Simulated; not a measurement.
# HgS (P3_221): spin-orbit coupling beyond the local functionals

How far does spin-orbit coupling move the gap of HgS (P3_221)?

Main program and level: unnamed code; density functionals with and without spin-orbit coupling, plane waves, PAW.

## (1) The structure

Symmetry: P3_221, No. 154, trigonal system. The conventional cell has a = 4.431 Å, b = 4.431 Å, c = 9.746 Å, α = 90.00°, β = 90.00°, γ = 120.00°. Nearest to Hg lie 2 S at 2.39 Å. Nearest to S lie 2 Hg at 2.39 Å. Farther neighbours and most contacts between anions are not listed.

Coordinates:

```cif
data_structure
_symmetry_space_group_name_H-M 'P 1'
_symmetry_Int_Tables_number 1
_cell_length_a 4.4307
_cell_length_b 4.4307
_cell_length_c 9.7456
_cell_angle_alpha 90.000
_cell_angle_beta 90.000
_cell_angle_gamma 120.000
_cell_volume 165.69
loop_
_atom_site_label
_atom_site_type_symbol
_atom_site_fract_x
_atom_site_fract_y
_atom_site_fract_z
_atom_site_occupancy
Hg1 Hg 0.24155 0.00000 0.66667 1
Hg2 Hg 0.75845 0.75845 0.00000 1
Hg3 Hg 0.00000 0.24155 0.33333 1
S4 S 0.54349 0.00000 0.16667 1
S5 S 0.45651 0.45651 0.50000 1
S6 S 0.00000 0.54349 0.83333 1
```

The cell and positions are those that the Materials Project relaxed with its own functionals (PBE, PBE+U or r2SCAN), kept fixed. Spin-orbit coupling is left out unless a step names it. The default PAW set here is soft_2. Its files were made with PBE.

## (2) HSE06, 6×6×2 mesh

This step: DFT, HSE06, plane waves, PAW.

The input, input.yaml:

```yaml
crystal:
  lattice:
    - [4.4307081365, 0.0, 0.0]
    - [-2.2153540683, 3.837105803, 0.0]
    - [0.0, 0.0, 9.745591]
  atoms:
    - { symbol: Hg, position: [0.24155, 0.0, 0.66666667] }
    - { symbol: Hg, position: [0.75845, 0.75845, 0.0] }
    - { symbol: Hg, position: [0.0, 0.24155, 0.33333333] }
    - { symbol: S, position: [0.543488, 0.0, 0.16666667] }
    - { symbol: S, position: [0.456512, 0.456512, 0.5] }
    - { symbol: S, position: [0.0, 0.543488, 0.83333333] }
kpoints:
  mp_grid: { grid: [6, 6, 2] }
  band_path:
    path:
      - [0.0, 0.0, 0.0]
      - [0.5, 0.0, 0.0]
      - [0.33333333, 0.33333333, 0.0]
      - [0.0, 0.0, 0.5]
      - [0.5, 0.0, 0.5]
      - [0.33333333, 0.33333333, 0.5]
      - [0.0, 0.0, 0.3]
    npoints: 1
hamiltonian:
  xc: hse06
scf:
  occupations: { method: fixed }
  n_extra_bands: 6
output:
  eigenvalues: true
  write_density: true
  write_potential: true
  elf: true
  volumetric_format: npy
```

Launch:

```bash
dft run input.yaml --threads 3 --pin off --max-ram 64512MiB --backend cuda --events-out ev --progress --plain --runs-dir out --devices 1 --max-vram 24GiB  # rebuilt from the run's record
```

Numbers of over 12 decimals in the logs are rounded to 6 here.

The log of the run:

```text
scf.n_extra_bands = 6 over 39 filled bands (N_el = 78.0): the run solves 45 bands
GPUs: using 1 of 1 available (devices: 1).
Engine: dft, x86_64-unknown-linux-gnu
Pseudopotentials: kind: paw
Pseudopotential: Hg, paw, valence charge 20, recommended cutoff 420 eV (normal), Hg.paw
Pseudopotential: S, paw, valence charge 6, recommended cutoff 420 eV (normal), S.paw
Functional definition: HSE06
  parameter a = 0.25
  parameter omega = 0.11/bohr
  exchange = pbe_x - a*pbe_x_sr(omega) + a*exact_x_sr(omega)
  correlation = pbe_c
davidson cushion auto → on  (no smearing: the cushion is to keep the highest requested band from converging to the state above it; pin scf.eigensolver.cushion to override)
device memory: the entry about to start is reckoned to put 2.5 GiB on a device that reports 69.1 GiB free (of which the cap on the GPU budget leaves the run 24.0 GiB)
GPU FFT provider: cuFFT
GPU libraries: cuBLAS 13.8.2, cuFFT 12.4.0, cuSOLVER 12.3.4
Crystal: 6 atoms, lattice volume = 165.686 Å³
Basis set: ecut = 420 eV, 3267 PW (Γ)
Bands: 45, of which v1, the nominal top of the filled ones, is band 39 counted from 1 (38 counted from 0)
Symmetry: 6 space group operations
Space group: P3221 (ITA 154), of the structure as read, at distance tolerance 5.5e-5 Å
k-points: 14 of 72 (time reversal used)
Non-local potential: Hg, projectors of the file, l = 0: 3, l = 1: 2, l = 2: 2, l = 3: 1
Non-local potential: S, projectors of the file, l = 0: 2, l = 1: 2, l = 2: 2
PAW form: soft (Blöchl's): semilocal exchange-correlation on the pseudo side does not see the compensation charge
PAW frozen core: Hg, regenerated for the run's functional, and the local potential with it (the file was generated under x = pbe(κ = 0.804, μ = 0.219515), c = pbe(β = 0.066725))
PAW frozen core: S, regenerated for the run's functional, and the local potential with it (the file was generated under x = pbe(κ = 0.804, μ = 0.219515), c = pbe(β = 0.066725))
PAW one-centre angular grid: Hg, 590 points (default); XC on 64 Gauss nodes
PAW one-centre angular grid: S, 110 points (default); XC on 64 Gauss nodes
Initial density: superposition of atomic densities (neutral atoms: chi_scale 0, normalization atom), corrected by the library's trained network
Initial wavefunctions: pseudopotential atomic-orbital guess
GPU buffer pool allocated for 64800 grid points (all kernels)
GPU transforms: local potential and band sums: pruned to the plane-wave sphere, on 30×30×72
Functional: x = pbe(κ = 0.804, μ = 0.219515), c = pbe(β = 0.066725), warm-up for x = pbe(κ = 0.804, μ = 0.219515) + 0.25 (exact − pbe) at short range (hse, ω = 0.207870 Å⁻¹), c = pbe(β = 0.066725); HSE06 as pw.x's `hse` composes it (authors' and Libxc's form: `xc: wpbeh`)
[...]
Frozen-core exchange: fock
SCF iter   1: F=—  HF=-44159.024342 eV  |F-HF|=—  |Δ(HF+E_count)|=         —  Δρ=5.65e-5  dr2=2.02e-6  ethr=5.64e-7  ⟨swp⟩=3.0  Hψ=1589  notcnv=0
preconditioner: auto → none  [insulator: Δε(μ)=2.626 eV  Ē_g=11.009 eV  n_scr=36 (ndim 8)  ℏωp=21.2 eV  f_vac=0.079]
iter 2 solved again at ethr=2.01e-10 eV; its pass at ethr=2.46e-9 eV (dr2=1.57e-7 eV) is discarded
SCF iter   2: F=—  HF=-44159.024341 eV  |F-HF|=—  |Δ(HF+E_count)|=   5.47e-7  Δρ=1.92e-5  dr2=2.42e-7  ethr=2.01e-10  ⟨swp⟩=2.1  Hψ=3073  notcnv=0
SCF iter   3: F=-44159.024342 eV  HF=-44159.024342 eV  |F-HF|=9.84e-9  |Δ(HF+E_count)|=   4.73e-7  Δρ=2.43e-6  dr2=1.36e-8  ethr=2.01e-10  ⟨swp⟩=4.9  Hψ=1921  notcnv=0  defer=7
SCF 3 converged in 3 iterations: F = -44159.024342 eV  dr2 = 1.36e-8
[...]
hybrid outer 2: dexx = +1.047e-6 eV, tail = 8.08e-8 eV, Δε = 1.72e-3 eV (about 5.34e-5 eV left of the loop's levels)
device memory: the entry about to start is reckoned to put 1.0 GiB on a device that reports 65.9 GiB free (of which the cap on the GPU budget leaves the run 24.0 GiB)
NSCF: frozen V_eff on 7 k-points
hybrid SCF converged: 2 outer / 9 inner (+3 warm-up), last move |dexx| = 1.05e-6 eV, tail = 8.08e-8 eV
Stability not checked: this state was not tested for a lower state beside it, because the functional holds exact exchange (a hybrid, or Hartree-Fock), whose exchange loop this test does not read (fock_operator; see scf.lower_state_search)
Free energy (F): -44159.024342 eV
Frozen-core exchange: fock
Harris-Foulkes:  -44159.024342 eV  (|F-HF|=9.84e-9)
Internal energy: -44159.024342 eV  (E = F + TS)
E sigma→0 (E₀):  -44159.024342 eV
Fermi energy:    5.790859 eV
--- Per-component energies (eV) ---
  E_band       = -1756.730076
  E_kinetic    = 2123.537188
  E_local      = -10652.640130  (includes V_loc(G=0)·N_el)
  E_nonlocal   = 310.327472
  E_hartree    = 4515.243721
  E_xc         = -757.787512
  E_vxc        = -828.810560  (∫ρ·V_xc dr)
  E_exx        = -266.274339  (= α·E_x^exact, valence–valence)
  E_paw        = -31569.674725  (= ΣΔE_a)
  E_vpaw       = -1207.089796  (= ΣTr[D̂ρ^β])
  E_aug_tail   = 0.002810  (compensation charges beyond the density's cutoff)
  E_ewald      = -7855.982503
  E_core_change = -5.776325  (= ΣΔE_core)
  E_smearing   = -0.000000  (= −TS)
  E_closure    = 0.000000  (closes the sum)
  Σ components = -44159.024342   (vs F -44159.024342, Δ=0.00e0)
--- Band table (eV; the first three rows and the last of 14) ---
  k-point 0: bands = [... 35 lower, 4.6368, 5.6622, 5.7849, 5.7849, 8.4164, 10.2933, 10.2933, 11.7202, ... 2 higher]
  k-point 1: bands = [... 35 lower, 4.7239, 5.7322, 5.7909, 5.7909, 9.3149, 9.3149, 9.9754, 11.6844, ... 2 higher]
  k-point 2: bands = [... 35 lower, 4.8117, 5.2814, 5.5078, 5.7321, 8.8550, 10.5424, 10.7512, 11.1953, ... 2 higher]
  k-point 13: bands = [... 35 lower, 4.0809, 4.4250, 4.4250, 5.3130, 9.9793, 10.4250, 10.4250, 11.7538, ... 2 higher]
```

Wall time 18 s (1 × NVIDIA H100 80GB HBM3 (shared by 3 runs) with 3 threads of AMD EPYC 7R13 (Zen 3), shared host); peak memory 1.5 GiB; 36 s of CPU time.

Numbers from this step:

- gap: 2.606 eV
- valence top at: k = (0.000, 0.000, 0.300)
- conduction bottom at: Γ
- least direct gap: 2.631 eV
- exact-exchange fraction: 0.25

The gap is indirect, with the least direct gap 0.03 eV higher.

## (3) HSE06+SOC, 6×6×2 mesh

Spin-orbit coupling can split or shift the edges; a non-collinear run measures by how much.

This step: DFT, HSE06 with spin-orbit coupling, plane waves, PAW.

input.yaml, as its differences from that of step 2:

```diff
@@ -28,3 +28,6 @@
   occupations: { method: fixed }
-  n_extra_bands: 6
+  n_extra_bands: 12
+magnetization:
+  noncollinear: true
+  spin_orbit: true
 output:
```

The log of the run:

```text
[...]
GPUs: using 1 of 1 available (devices: 1).
[...]
non-collinear run that drives no moment, with spin-orbit: no starting moment large enough to seed its density (crystal.atoms[].spin), no starting occupations that ask for one, no magnetisation constraint and no magnetic field, so the semilocal B_xc is pinned to zero
[...]
GPU FFT provider: cuFFT
GPU libraries: cuBLAS 13.8.2, cuFFT 12.4.0, cuSOLVER 12.3.4
Crystal: 6 atoms, lattice volume = 165.686 Å³
Basis set: ecut = 420 eV, 3267 PW (Γ)
Bands: 90, of which v1, the nominal top of the filled ones, is band 78 counted from 1 (77 counted from 0)
Symmetry: 6 space group operations + 6 with time reversal
[...]
k-points: 14 of 72 (time reversal used)
Projection manifold: j_resolved (fully-relativistic pseudo-atomic orbitals)
[...]
GPU buffer pool allocated for 64800 grid points (all kernels)
[...]
SCF iter   1: F=—  HF=-44269.549476 eV  |F-HF|=—  |Δ(HF+E_count)|=         —  Δρ=2.91e-2  dr2=1.29e0  dr2_m=0.00e0 (ungated)  ethr=1.00e-1  |M|=0.00e0 ∫|m|=0.00e0 μB  |m|>n=0.0e0 m-floor=0.0e0 τ_xc=0.0e0  β_m=0.30  ⟨swp⟩=5.8  Hψ=4224  notcnv=0
[...]
SCF iter   5: F=-44269.368977 eV  HF=-44269.368983 eV  |F-HF|=5.92e-6  |Δ(HF+E_count)|=   1.05e-5  Δρ=3.05e-4  dr2=6.56e-5  dr2_m=0.00e0 (ungated)  ethr=8.01e-7  |M|=0.00e0 ∫|m|=0.00e0 μB  |m|>n=0.0e0 m-floor=0.0e0 τ_xc=0.0e0  ⟨swp⟩=3.0  Hψ=3222  notcnv=0
SCF 1 stopped early in 5 iterations: F = -44269.368977 eV  dr2 = 6.56e-5
[...]
GPU FFT provider: cuFFT
GPU libraries: cuBLAS 13.8.2, cuFFT 12.4.0, cuSOLVER 12.3.4
Projection manifold: j_resolved (fully-relativistic pseudo-atomic orbitals)
[...]
GPU buffer pool allocated for 64800 grid points (all kernels)
[...]
Frozen-core exchange: fock
SCF iter   1: F=—  HF=-44204.827015 eV  |F-HF|=—  |Δ(HF+E_count)|=         —  Δρ=7.37e-3  dr2=6.82e-2  dr2_m=0.00e0 (ungated)  ethr=8.41e-7  |M|=0.00e0 ∫|m|=0.00e0 μB  |m|>n=0.0e0 m-floor=0.0e0 τ_xc=0.0e0  β_m=0.30  ⟨swp⟩=7.0  Hψ=6403  notcnv=0
[...]
SCF iter   5: F=-44204.832495 eV  HF=-44204.832502 eV  |F-HF|=7.84e-6  |Δ(HF+E_count)|=   4.20e-4  Δρ=1.22e-4  dr2=2.03e-5  dr2_m=0.00e0 (ungated)  ethr=1.85e-7  |M|=0.00e0 ∫|m|=0.00e0 μB  |m|>n=0.0e0 m-floor=0.0e0 τ_xc=0.0e0  ⟨swp⟩=4.0  Hψ=3552  notcnv=0
SCF 2 stopped early in 5 iterations: F = -44204.832495 eV  dr2 = 2.03e-5
[...]
hybrid outer 1: dexx = +3.290e-2 eV, tail = 1.21e-4 eV
GPU FFT provider: cuFFT
GPU libraries: cuBLAS 13.8.2, cuFFT 12.4.0, cuSOLVER 12.3.4
Projection manifold: j_resolved (fully-relativistic pseudo-atomic orbitals)
GPU buffer pool allocated for 64800 grid points (all kernels)
[...]
Frozen-core exchange: fock
SCF iter   1: F=—  HF=-44204.832577 eV  |F-HF|=—  |Δ(HF+E_count)|=         —  Δρ=6.09e-5  dr2=5.62e-6  dr2_m=0.00e0 (ungated)  ethr=7.76e-7  |M|=0.00e0 ∫|m|=0.00e0 μB  |m|>n=0.0e0 m-floor=0.0e0 τ_xc=0.0e0  β_m=0.30  ⟨swp⟩=3.1  Hψ=3135  notcnv=0
[...]
SCF iter   4: F=-44204.832577 eV  HF=-44204.832577 eV  |F-HF|=6.55e-11  |Δ(HF+E_count)|=   5.83e-8  Δρ=2.67e-6  dr2=8.67e-9  dr2_m=0.00e0 (ungated)  ethr=5.46e-12  |M|=0.00e0 ∫|m|=0.00e0 μB  |m|>n=0.0e0 m-floor=0.0e0 τ_xc=0.0e0  ⟨swp⟩=2.0  Hψ=5976  notcnv=0
SCF 3 converged in 4 iterations: F = -44204.832577 eV  dr2 = 8.67e-9
[...]
NSCF: frozen V_eff on 7 k-points
[...]
Magnetization: |M| = 0.0000 μB,  M = (+0.0000, +0.0000, +0.0000) μB
Absolute magnetization: 0.0000 μB (∫|m|)
  site 0: m = (+0.0000, +0.0000, +0.0000) μB, |m| = 0.0000 μB  (R = 0.99 Å)
  site 1: m = (+0.0000, +0.0000, +0.0000) μB, |m| = 0.0000 μB  (R = 0.99 Å)
  site 2: m = (+0.0000, +0.0000, +0.0000) μB, |m| = 0.0000 μB  (R = 0.99 Å)
  site 3: m = (+0.0000, +0.0000, +0.0000) μB, |m| = 0.0000 μB  (R = 0.99 Å)
  site 4: m = (+0.0000, +0.0000, +0.0000) μB, |m| = 0.0000 μB  (R = 0.99 Å)
  site 5: m = (+0.0000, +0.0000, +0.0000) μB, |m| = 0.0000 μB  (R = 0.99 Å)
Free energy (F): -44204.832577 eV
Frozen-core exchange: fock
[...]
Internal energy: -44204.832577 eV  (E = F + TS)
E sigma→0 (E₀):  -44204.832577 eV
Fermi energy:    5.811449 eV
[...]
--- Band table (eV; the first three rows and the last of 14) ---
  k-point 0: bands = [... 74 lower, 5.7910, 5.7910, 5.8006, 5.8006, 8.4431, 8.4431, 10.2258, 10.2258, ... 8 higher]
  k-point 1: bands = [... 74 lower, 5.8054, 5.8054, 5.8114, 5.8114, 9.2967, 9.2967, 9.3488, 9.3488, ... 8 higher]
  k-point 2: bands = [... 74 lower, 5.5070, 5.5215, 5.7174, 5.7585, 8.8644, 8.8697, 10.4954, 10.5529, ... 8 higher]
  k-point 13: bands = [... 74 lower, 4.4300, 4.4319, 5.3181, 5.3181, 9.9607, 9.9607, 10.3608, 10.3853, ... 8 higher]
```

Run time: 80 s. Hardware: 1 × NVIDIA H100 80GB HBM3 (shared by 3 runs) with 3 threads; peak memory 2.6 GiB; 2.7 min of CPU time.

Numbers from this step:

* gap: 2.613 eV
* valence top at: k = (0.000, 0.000, 0.300)
* conduction bottom at: Γ
* least direct gap: 2.642 eV
* exact-exchange fraction: 0.25

The gap stands +0.01 eV against HSE06.

## (4) Together

Times are wall times on 1 × NVIDIA H100 80GB HBM3 (shared by 3 runs) with 3 threads of AMD EPYC 7R13 (Zen 3), shared host, good to a factor of about two.

```csv
level,gap (eV),with coupling (eV),change (eV),time,with coupling
HSE06,2.61,2.61,+0.01,18 s,80 s
```

## (5) Outcome

```json
{"HSE06": "2.61 eV", "HSE06+SOC": "2.61 eV"}
```

In words: Spin-orbit coupling changes the gap by +0.01 eV and the least direct gap by +0.01 eV.

[Paths, hosts, dates, memory and timing lines, banners, echoed tables and standing remarks are left out of the program output.]

[Logs are printed without paths, hosts, clocks, repeated set-up lines and the standing remarks that a program may print on its own settings, such as how far it seeks lower states.]

[Runs of the session that timed out or met a known fault of the program may be left out.]

[Cells called generated may have been cut or substituted from an entry of the Crystallography Open Database or the Materials Project.]

[Hosts, paths, dates, database ids (printed as entryN), source tags and the programs' standing remarks are cut or masked in the printed files.]
